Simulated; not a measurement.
## Cost against accuracy in the optics of NiH2O2 (model structure)

Settings are changed, step by step, from a base run on NiH2O2 (model structure). The structure is a model built here, which may or may not match a known phase.

Main program and level: unnamed code; DFT, PBE, plane-wave PAW, default files, scalar-relativistic, independent-particle optical response without local fields.

Report form: the programs' logs are mostly left out.

### 1. Set-up

The cell holds 5 atoms: 1 Ni, 2 O and 2 H. Its edges and angles: a = 3.004 Å, b = 3.004 Å, c = 31.391 Å, α = 90.0°, β = 90.0°, γ = 60.0°. All Mg replaced by Ni in a single layer of MgH2O2. Vacuum lies along c. The height across the vacuum is the one that the program set for its solve, not the one typed.

### 2. Relaxation

Spectra hang on bond lengths, so the cell is first brought to its minimum.

This step: DFT, PBE, plane-wave PAW, default files, scalar-relativistic, relaxation.

The input, input.yaml:

```yaml
crystal:
  lattice:
    - [3.00422567, 0.0, 0.0]
    - [1.50211284, 2.60173575, 0.0]
    - [0.0, 0.0, 19.9770838]
  atoms:
    - { symbol: Ni, position: [0.3333, 0.3333, 0.5], spin: 1.0 }
    - { symbol: O, position: [0.0, 0.0, 0.54992885] }
    - { symbol: O, position: [0.6666, 0.6666, 0.45007115] }
    - { symbol: H, position: [0.9717, 0.9717, 0.59499494] }
    - { symbol: H, position: [0.6949, 0.6949, 0.40500506] }
  periodic: [true, true, false]
magnetization:
  spin_polarized: true
kpoints:
  mp_grid: { grid: [10, 10, 1] }
scf:
  occupations: { method: fermi_dirac, width: 0.05 }
hamiltonian:
  xc: pbe
  pseudopotentials: { kind: paw }
output:
  forces: true
  stress: true
relax:
  f_tol: 0.02
  max_steps: 50
  cell: {}
```

Run with:

```sh
$ dft run input.yaml --threads 4 --pin off --max-ram 8192MiB --backend cpu --events-out ev --progress --plain --runs-dir out
```

Elapsed: 18 s, on 4 threads of AMD EPYC 9R45, shared host; peak memory 0.86 GiB.

With the open boundary the program solves in a cell lengthened to 31.4 Å along the normal; volumes below are of that cell.

Relaxation path:

| step | energy less that of the first step (eV) | largest force component (eV/Å) | volume (Å³) |
| --- | --- | --- | --- |
| 1 | 0.0000 | 3.2712 | 245.36 |
| 2 | -0.2720 | 0.6857 | 253.98 |
| 3 | -0.3290 | 0.0943 | 263.97 |
| 4 | -0.3319 | 0.1407 | 267.43 |
| 5 | -0.3360 | 0.0132 | 267.45 |
| 6 | -0.3361 | 0.0006 | 267.47 |
| 7* | -0.3684 | 0.0043 | 267.47 |
| 8 | -0.3680 | 0.0046 | 270.42 |
| 9 | -0.3675 | 0.0021 | 271.09 |
| 10* | -0.3707 | 0.0025 | 271.09 |

Relaxation steps marked * repeat the geometry before them on a plane-wave basis chosen anew for their cell, so energy and pressure can jump there.

Forces are held to the 4 operations that the run works with; a distortion that breaks them can't arise in this run.

| cell as run | before | after | change |
| --- | --- | --- | --- |
| a (Å) | 3.004 | 3.158 | +5.1 % |
| b (Å) | 3.004 | 3.158 | +5.1 % |

The atoms that moved most (Å, along periodic axes as changes of fractional coordinates times the final cell, across vacuum about the mean position):

| atom | dx | dy | dz | length |
| --- | --- | --- | --- | --- |
| H4 | 0.134 | 0.077 | 0.067 | 0.169 |
| H5 | -0.134 | -0.077 | -0.067 | 0.169 |

The relaxation ends with a largest force component of 0.0025 eV/Å.

### 3. Spectrum

The spectrum is a sum over vertical transitions between filled and empty bands at the fixed density, so many empty bands are needed.

This step: DFT, PBE, plane-wave PAW, default files, scalar-relativistic, independent-particle optical response without local fields.

The input, input.yaml:

```yaml
crystal:
  lattice:
    - [3.1578703158, 8.70213e-05, 0.0]
    - [1.5790105258, 2.7347524016, 0.0]
    - [0.0, 0.0, 18.93]
  atoms:
    - { symbol: Ni, position: [0.3333, 0.3333, 0.5], spin: 1.0 }
    - { symbol: O, position: [-3.29153e-05, -3.29153e-05, 0.5526251089] }
    - { symbol: O, position: [0.6666329153, 0.6666329153, 0.4473748911] }
    - { symbol: H, position: [1.0000059352, 1.0000059352, 0.6037683767] }
    - { symbol: H, position: [0.6665940648, 0.6665940648, 0.3962316233] }
magnetization:
  spin_polarized: true
kpoints:
  mp_grid: { grid: [10, 10, 1] }
scf:
  occupations: { method: gaussian, width: 0.02 }
hamiltonian:
  xc: pbe
  pseudopotentials: { kind: paw }
output:
  optics:
    e_range: [0, 10]
    de: 0.05
    sigma: 0.05
    nscf_kmesh: { grid: [15, 15, 1] }
    bands: { spectra_wanted_up_to: 10 }
```

The job ended after 27 s (4 threads; peak memory 1.8 GiB; 1.7 min of CPU time).

Numbers from this step:

| Property | Result |
| --- | --- |
| magnetization | 2.000 μB |
| absolute magnetization | 2.044 μB |
| site moments | 1.597, 0.07159, 0.07159, 0.001403, 0.001403 μB |
| static polarisability along x | 1.343 Å |
| onset (0.5 % absorbance, or the direct gap if higher) | 1.712 eV |
| strongest absorbance peak | 5.398 eV |
| peak absorbance | 9.364 % |
| least direct gap on the mesh | 1.095 eV |
| bands summed | 39 |
| spectra valid up to | 13.41 eV |
| program's estimate of the k-sum error in Im epsilon | 0.16 % |
| electrons in the f-sum | 8.079 |

The absorbance of the free sheet, E ∥ x or y has structure finer than the step of the table below, so its rows give means over 0.25 eV, whole bins alone (the curve runs from 0 to 10 eV). Peaks (eV: height): 2.300: 2.17, 5.050: 8.52, 5.400: 9.36.

Absorbance of the free sheet, E ∥ x or y against photon energy; means over each step:

photon energy (eV), absorbance of the free sheet, E ∥ x or y (%) and a bar:
```
     0.75       0.00 
     1.00       0.00 
     1.25       0.03 
     1.50       0.13 #
     1.75       0.78 ###
     2.00       1.19 #####
     2.25       1.74 #######
     2.50       1.00 ####
     2.75       0.41 ##
     3.00       0.45 ##
     3.25       0.45 ##
     3.50       0.83 ####
     3.75       1.15 #####
     4.00       1.70 #######
     4.25       1.98 #########
     4.50       2.75 ############
     4.75       3.64 ################
     5.00       6.97 ##############################
     5.25       6.18 ###########################
     5.50       6.80 #############################
     5.75       5.17 ######################
     6.00       2.98 #############
     6.25       1.49 ######
     6.50       1.48 ######
     6.75       1.56 #######
     7.00       1.36 ######
     7.25       1.40 ######
     7.50       1.60 #######
     7.75       1.66 #######
     8.00       2.07 #########
     8.25       2.04 #########
     8.50       2.52 ###########
     8.75       2.98 #############
     9.00       3.33 ##############
     9.25       3.92 #################
     9.50       3.74 ################
     9.75       3.89 #################
```

### 4. Functional PBEsol

The cell stays as it is, so only the potential changes with the functional.

This step: DFT, PBEsol, plane-wave PAW, default files, scalar-relativistic, independent-particle optical response without local fields.

Changes to input.yaml since step 3:

```diff
@@ -18,3 +18,3 @@
 hamiltonian:
-  xc: pbe
+  xc: pbesol
   pseudopotentials: { kind: paw }
```

Wall time 27 s (4 threads); peak memory 1.7 GiB.

Numbers from this step:

- absolute magnetization: 2.047 μB
- site moments: 1.583, 0.07511, 0.07511, 0.001344, 0.001344 μB
- static polarisability along x: 1.462 Å
- onset (0.5 % absorbance, or the direct gap if higher): 1.514 eV
- strongest absorbance peak: 5.311 eV
- peak absorbance: 9.494 %
- least direct gap on the mesh: 1.104 eV
- spectra valid up to: 13.28 eV
- program's estimate of the k-sum error in Im epsilon: 0.13 %
- electrons in the f-sum: 8.196

The absorbance of the free sheet has structure finer than the step of the table below, so its rows give means over 0.5 eV, whole bins alone (the curve runs from 0 to 10 eV). Peaks (eV: height): base run 2.30: 2.17, 5.05: 8.52, 5.40: 9.36; functional PBEsol 2.05: 2.41, 4.95: 8.48, 5.30: 9.41, 5.60: 6.93.

The runs together. Absorbance of the free sheet against photon energy; means over each step:

| photon energy (eV) | base run (%) | functional PBEsol (%) |
| --- | --- | --- |
| 0.5 | 0 | 0 |
| 1.0 | 0.00545 | 0.00502 |
| 1.5 | 0.189 | 0.621 |
| 2.0 | 1.25 | 1.72 |
| 2.5 | 1.10 | 0.468 |
| 3.0 | 0.429 | 0.409 |
| 3.5 | 0.802 | 0.763 |
| 4.0 | 1.60 | 1.97 |
| 4.5 | 2.70 | 3.19 |
| 5.0 | 5.95 | 6.40 |
| 5.5 | 6.58 | 6.60 |
| 6.0 | 2.95 | 2.41 |
| 6.5 | 1.48 | 1.48 |
| 7.0 | 1.38 | 1.50 |
| 7.5 | 1.59 | 1.66 |
| 8.0 | 1.96 | 2.11 |
| 8.5 | 2.48 | 2.61 |
| 9.0 | 3.42 | 3.70 |
| 9.5 | 3.82 | 3.87 |

The static polarisability goes from 1.34 to 1.46 Å, the least direct gap goes from 1.09 to 1.10 eV, the onset goes from 1.71 to 1.51 eV and the strongest peak goes from 5.40 to 5.31 eV, at about the same cost.

### 5. Scissors of 0.8 eV

The gap is opened by hand; the transitions move up and the static response falls.

This step: DFT, PBE, plane-wave PAW, default files, scalar-relativistic, independent-particle optical response without local fields.

Changes to input.yaml since step 4:

```diff
@@ -18,3 +18,3 @@
 hamiltonian:
-  xc: pbesol
+  xc: pbe
   pseudopotentials: { kind: paw }
@@ -25,2 +25,3 @@
     sigma: 0.05
+    scissors: 0.8
     nscf_kmesh: { grid: [15, 15, 1] }
```

The job ended after 29 s (4 threads; peak memory 1.7 GiB; 1.7 min of CPU time).

This step gave:

- absolute magnetization: 2.044 μB
- site moments: 1.597, 0.07159, 0.07159, 0.001403, 0.001403 μB
- static polarisability along x: 1.160 Å
- onset (0.5 % absorbance, or the direct gap if higher): 2.417 eV
- strongest absorbance peak: 6.198 eV
- peak absorbance: 10.60 %
- least direct gap on the mesh: 1.895 eV
- bands summed: 36
- spectra valid up to: 13.18 eV
- program's estimate of the k-sum error in Im epsilon: 0.15 %
- electrons in the f-sum: 7.368

The absorbance of the free sheet has structure finer than the step of the table below, so its rows give means over 0.25 eV, whole bins alone (the curve runs from 0 to 10 eV). Peaks (eV: height): base run 2.300: 2.17, 5.050: 8.52, 5.400: 9.36; scissors of 0.8 eV 3.100: 2.90, 5.850: 9.73, 6.200: 10.6.

The runs together. Absorbance of the free sheet against photon energy; means over each step:

| photon energy (eV) | base run (%) | scissors of 0.8 eV (%) |
| --- | --- | --- |
| 0.75 | 0 | 0 |
| 1.00 | 0.00133 | 0 |
| 1.25 | 0.0291 | 0 |
| 1.50 | 0.128 | 0 |
| 1.75 | 0.779 | 4.7e-4 |
| 2.00 | 1.19 | 0.0353 |
| 2.25 | 1.74 | 0.122 |
| 2.50 | 1.00 | 0.849 |
| 2.75 | 0.413 | 1.73 |
| 3.00 | 0.455 | 2.15 |
| 3.25 | 0.448 | 1.65 |
| 3.50 | 0.828 | 0.603 |
| 3.75 | 1.15 | 0.536 |
| 4.00 | 1.70 | 0.568 |
| 4.25 | 1.98 | 0.895 |
| 4.50 | 2.75 | 1.33 |
| 4.75 | 3.64 | 1.86 |
| 5.00 | 6.97 | 2.24 |
| 5.25 | 6.18 | 3.09 |
| 5.50 | 6.80 | 3.88 |
| 5.75 | 5.17 | 7.35 |
| 6.00 | 2.98 | 6.97 |
| 6.25 | 1.49 | 8.09 |
| 6.50 | 1.48 | 6.35 |
| 6.75 | 1.56 | 3.63 |
| 7.00 | 1.36 | 1.96 |
| 7.25 | 1.40 | 1.60 |
| 7.50 | 1.60 | 1.77 |
| 7.75 | 1.66 | 1.54 |
| 8.00 | 2.07 | 1.50 |
| 8.25 | 2.04 | 1.73 |
| 8.50 | 2.52 | 1.83 |
| 8.75 | 2.98 | 2.16 |
| 9.00 | 3.33 | 2.25 |
| 9.25 | 3.92 | 2.62 |
| 9.50 | 3.74 | 3.14 |
| 9.75 | 3.89 | 3.53 |

The static polarisability goes from 1.34 to 1.16 Å, the least direct gap goes from 1.09 to 1.89 eV, the onset goes from 1.71 to 2.42 eV and the strongest peak goes from 5.40 to 6.20 eV, at about the same cost.

### 6. One more variant

In this try the input is made faulty on purpose, to show what that does.

Changes to input.yaml since step 5:

```diff
@@ -17,2 +17,3 @@
   occupations: { method: gaussian, width: 0.02 }
+  max_iter: 80
 hamiltonian:
@@ -20,2 +21,3 @@
   pseudopotentials: { kind: paw }
+  hubbard: { sites: [{ species: Ni, l: d, u_eff: 20.0 }] }
 output:
@@ -25,3 +27,2 @@
     sigma: 0.05
-    scissors: 0.8
     nscf_kmesh: { grid: [15, 15, 1] }
```

Run time: 32 s. Hardware: 4 threads; peak memory 1.8 GiB; 1.9 min of CPU time.

The run finished. A setting was moved off its sound value on purpose, so it serves as a test and not as the result.

The fault put into the input: an enormous or negative U (hamiltonian.hubbard).

The cure is to go back to the base run's input.

The static polarisability goes from 1.34 to 0.767 Å, the least direct gap goes from 1.09 to 2.93 eV and the onset goes from 1.71 to 3.37 eV, at about the same cost.

The absorbance of the free sheet has structure finer than the step of the table below, so its rows give means over 0.25 eV, whole bins alone (the curve runs from 0 to 10 eV). Peaks (eV: height): sound run 2.300: 2.17, 5.050: 8.52, 5.400: 9.36; this run 3.500: 1.48.

The runs together. Absorbance of the free sheet against photon energy; means over each step:

| photon energy (eV) | sound run (%) | this run (%) |
| --- | --- | --- |
| 0.75 | 0 | 0 |
| 1.00 | 0.00133 | 0 |
| 1.25 | 0.0291 | 0 |
| 1.50 | 0.128 | 0 |
| 1.75 | 0.779 | 0 |
| 2.00 | 1.19 | 0 |
| 2.25 | 1.74 | 0 |
| 2.50 | 1.00 | 0 |
| 2.75 | 0.413 | 2.6e-4 |
| 3.00 | 0.455 | 0.0565 |
| 3.25 | 0.448 | 0.209 |
| 3.50 | 0.828 | 1.27 |
| 3.75 | 1.15 | 1.23 |
| 4.00 | 1.70 | 1.00 |
| 4.25 | 1.98 | 0.844 |
| 4.50 | 2.75 | 0.821 |
| 4.75 | 3.64 | 0.768 |
| 5.00 | 6.97 | 0.873 |
| 5.25 | 6.18 | 0.817 |
| 5.50 | 6.80 | 0.863 |
| 5.75 | 5.17 | 0.776 |
| 6.00 | 2.98 | 0.776 |
| 6.25 | 1.49 | 1.03 |
| 6.50 | 1.48 | 1.70 |
| 6.75 | 1.56 | 1.66 |
| 7.00 | 1.36 | 1.66 |
| 7.25 | 1.40 | 1.44 |
| 7.50 | 1.60 | 1.74 |
| 7.75 | 1.66 | 1.90 |
| 8.00 | 2.07 | 1.75 |
| 8.25 | 2.04 | 1.97 |
| 8.50 | 2.52 | 3.03 |
| 8.75 | 2.98 | 3.23 |
| 9.00 | 3.33 | 3.72 |
| 9.25 | 3.92 | 3.66 |
| 9.50 | 3.74 | 3.60 |
| 9.75 | 3.89 | 3.68 |

### 7. Uniaxial strain, x -4.0 %

How does the response follow a deformation of the cell?

Changes to input.yaml since step 6:

```diff
@@ -2,4 +2,4 @@
   lattice:
-    - [3.1578703158, 8.70213e-05, 0.0]
-    - [1.5790105258, 2.7347524016, 0.0]
+    - [3.0315555031, 8.70213e-05, 0.0]
+    - [1.5158501047, 2.7347524016, 0.0]
     - [0.0, 0.0, 18.93]
@@ -17,3 +17,2 @@
   occupations: { method: gaussian, width: 0.02 }
-  max_iter: 80
 hamiltonian:
@@ -21,3 +20,2 @@
   pseudopotentials: { kind: paw }
-  hubbard: { sites: [{ species: Ni, l: d, u_eff: 20.0 }] }
 output:
@@ -27,3 +25,3 @@
     sigma: 0.05
-    nscf_kmesh: { grid: [15, 15, 1] }
+    nscf_kmesh: { grid: [14, 14, 1] }
     bands: { spectra_wanted_up_to: 10 }
```

The job ended after 42 s (4 threads; peak memory 2.5 GiB; 2.7 min of CPU time).

This step gave:

- site moments: 1.583, 0.07307, 0.07307, 0.001614, 0.001614 μB
- static polarisability along x: 1.391 Å
- onset (0.5 % absorbance, or the direct gap if higher): 1.751 eV
- strongest absorbance peak: 5.462 eV
- peak absorbance: 10.61 %
- least direct gap on the mesh: 0.7868 eV
- bands summed: 39
- spectra valid up to: 13.56 eV
- program's estimate of the k-sum error in Im epsilon: 0.13 %
- electrons in the f-sum: 8.228

The atoms keep their fractional positions in the strained cell; they aren't relaxed.

The static polarisability goes from 1.34 to 1.39 Å, the least direct gap goes from 1.09 to 0.787 eV, the onset goes from 1.71 to 1.75 eV and the strongest peak goes from 5.40 to 5.46 eV, at 1.5 times the base run's time.

### 8. Settings drawn wide

A setting or two is moved away from the usual value to see whether the spectrum cares.

Changes to input.yaml since step 7:

```diff
@@ -2,4 +2,4 @@
   lattice:
-    - [3.0315555031, 8.70213e-05, 0.0]
-    - [1.5158501047, 2.7347524016, 0.0]
+    - [3.1578703158, 8.70213e-05, 0.0]
+    - [1.5790105258, 2.7347524016, 0.0]
     - [0.0, 0.0, 18.93]
@@ -17,2 +17,3 @@
   occupations: { method: gaussian, width: 0.02 }
+  lower_state_search: standard
 hamiltonian:
@@ -25,3 +26,5 @@
     sigma: 0.05
-    nscf_kmesh: { grid: [14, 14, 1] }
+    nscf_kmesh: { grid: [15, 15, 1] }
     bands: { spectra_wanted_up_to: 10 }
+basis:
+  ecutwfc: "29.4 Ry"
```

It took 27 s on 4 threads; peak memory 1.7 GiB; 1.7 min of CPU time.

This step gave:

* absolute magnetization: 2.048 μB
* site moments: 1.597, 0.07157, 0.07157, 0.001391, 0.001391 μB
* static polarisability along x: 1.343 Å
* onset (0.5 % absorbance, or the direct gap if higher): 1.711 eV
* strongest absorbance peak: 5.398 eV
* peak absorbance: 9.358 %
* least direct gap on the mesh: 1.094 eV
* spectra valid up to: 13.40 eV
* program's estimate of the k-sum error in Im epsilon: 0.16 %
* electrons in the f-sum: 8.074

The absorbance of the free sheet has structure finer than the step of the table below, so its rows give means over 0.5 eV, whole bins alone (the curve runs from 0 to 10 eV). Peaks (eV: height): base run 2.30: 2.17, 5.05: 8.52, 5.40: 9.36; settings drawn wide 2.30: 2.16, 5.05: 8.51, 5.40: 9.36.

The runs together. Table of absorbance of the free sheet by photon energy; means over each step:

| photon energy (eV) | base run (%) | settings drawn wide (%) |
| --- | --- | --- |
| 0.5 | 0 | 0 |
| 1.0 | 0.00545 | 0.00552 |
| 1.5 | 0.189 | 0.190 |
| 2.0 | 1.25 | 1.26 |
| 2.5 | 1.10 | 1.10 |
| 3.0 | 0.429 | 0.430 |
| 3.5 | 0.802 | 0.805 |
| 4.0 | 1.60 | 1.60 |
| 4.5 | 2.70 | 2.70 |
| 5.0 | 5.95 | 5.96 |
| 5.5 | 6.58 | 6.58 |
| 6.0 | 2.95 | 2.95 |
| 6.5 | 1.48 | 1.48 |
| 7.0 | 1.38 | 1.37 |
| 7.5 | 1.59 | 1.59 |
| 8.0 | 1.96 | 1.96 |
| 8.5 | 2.48 | 2.48 |
| 9.0 | 3.42 | 3.42 |
| 9.5 | 3.82 | 3.81 |

The static polarisability stays at 1.34 Å, the least direct gap stays at 1.09 eV, the onset stays at 1.71 eV and the strongest peak stays at 5.40 eV, at about the same cost.

### 9. Cost and result

Missteps, static runs and runs along another axis are left out of this table.

Times are for 4 threads of AMD EPYC 9R45, shared host. The runs compared:

| no. | run | least direct gap on the mesh (eV) | static polarisability along x (Å) | onset (0.5 % absorbance, or the direct gap if higher) (eV) | strongest absorbance peak (eV) | time | memory (GiB) |
| --- | --- | --- | --- | --- | --- | --- | --- |
| 1 | spectrum | 1.095 | 1.343 | 1.712 | 5.398 | 27 s | 1.8 |
| 2 | functional PBEsol | 1.104 | 1.462 | 1.514 | 5.311 | 27 s | 1.7 |
| 3 | scissors of 0.8 eV | 1.895 | 1.160 | 2.417 | 6.198 | 29 s | 1.7 |
| 4 | uniaxial strain, x -4.0 % | 0.7868 | 1.391 | 1.751 | 5.462 | 42 s | 2.5 |
| 5 | settings drawn wide | 1.094 | 1.343 | 1.711 | 5.398 | 27 s | 1.7 |

### 10. Outcome

```yaml
static_polarisability_along_x: 1.34 Å
onset_0p5_absorbance_or_the_direct_gap_if_higher: 1.71 eV
strongest_absorbance_peak: 5.40 eV
peak_absorbance: 9.36 %
```

In words: The static polarisability, missteps apart, moves most in “scissors of 0.8 eV” (-14 %), “functional PBEsol” (+9 %) and “uniaxial strain, x -4.0 %” (+4 %). It changes by under 1 % in “settings drawn wide”. The absorbance passes 0.5 % only at 1.71 eV, 0.62 eV above the least direct gap: the lowest transitions are weak or forbidden for this polarisation, or few states take part. Across the runs of step 9 the least direct gap on the mesh runs from 0.787 eV (uniaxial strain, x -4.0 %) to 1.89 eV (scissors of 0.8 eV), while the wall time spans a factor of 1.5. Excitons and phonon-assisted transitions are missing, and so are local fields; PBE gaps are as a rule too small, which pulls the onset down and the polarisability up. In the base run ε includes the program's bounded estimate of what the bands above those summed add. The magnetic state comes from one start and need not be the lowest. In the base run the cell is 18.9 Å high, and the in-plane polarisability is (ε − 1) times that height over 4π; a run in another cell uses its own height.

[Logs are printed without paths, hosts, clocks, repeated set-up lines and the standing remarks that a program may print on its own settings, such as how far it seeks lower states.]

[Hosts, paths, dates, database ids (printed as entryN), source tags and the programs' standing remarks are cut or masked in the printed files.]
